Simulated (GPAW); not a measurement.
# Calculated records

**CaF2 (Fluorite): one start, several treatments of the self-energy**

It takes space group Fm-3m (No. 225, cubic). Conventional cell: a = 5.462 Å, b = 5.462 Å, c = 5.462 Å, α = 90.00°, β = 90.00°, γ = 90.00°. Ca has 8 F at 2.37 Å nearest. F has 4 Ca at 2.37 Å nearest. Farther neighbours and most contacts between anions are not listed.

```xyz
3
Lattice="0.0000 2.7310 2.7310 2.7310 0.0000 2.7310 2.7310 2.7310 0.0000" Properties=species:S:1:pos:R:3 pbc="T T T"
Ca    0.0000    0.0000    0.0000
F     1.3655    1.3655    1.3655
F     4.0965    4.0965    4.0965
```

| Quantity | Value |
| --- | --- |
| method | DFT, LDA, plane waves, PAW (and 1 further level or step) |
| program | GPAW 26.7.0 |
| settings of one run | cutoff 600 eV, GPAW PAW setups 1.2.1 data release, 6×6×6 k-mesh, nbands 224 |
| cost | 3 runs, 21 min in all on 8 MPI ranks of AMD EPYC 7R43, shared host (the runs of this entry) |
| notes | The cell and positions come from the Crystallography Open Database and are kept as given unless a step says otherwise. Bands and cutoff are finite, so the gap is not at the basis limit. The miss can reach some tenths of an eV and take either sign; the mesh is an error of its own. |
| G0W0, Godby-Needs plasmon pole | 10.381 eV |
| G0W0 with rALDA vertex | 10.478 eV |
| known limits | not at the basis limit |

G0W0 with rALDA vertex: +0.097 eV against G0W0, Godby-Needs plasmon pole, at other bands or cutoff, so not like for like. With the rALDA kernel as a vertex the gap is 10.01 eV (in the polarisability), 10.90 eV (in the self-energy) and 10.57 eV (in both), against 10.38 eV without.

[Paths, hosts, dates, memory and timing lines, banners, echoed tables and standing remarks are left out of the program output.]

[Logs are printed without paths, hosts, clocks, repeated set-up lines and the standing remarks that a program may print on its own settings, such as how far it seeks lower states.]

[Runs of the session that timed out or met a known fault of the program may be left out.]

[Hosts, paths, dates, database ids (printed as entryN), source tags and the programs' standing remarks are cut or masked in the printed files.]
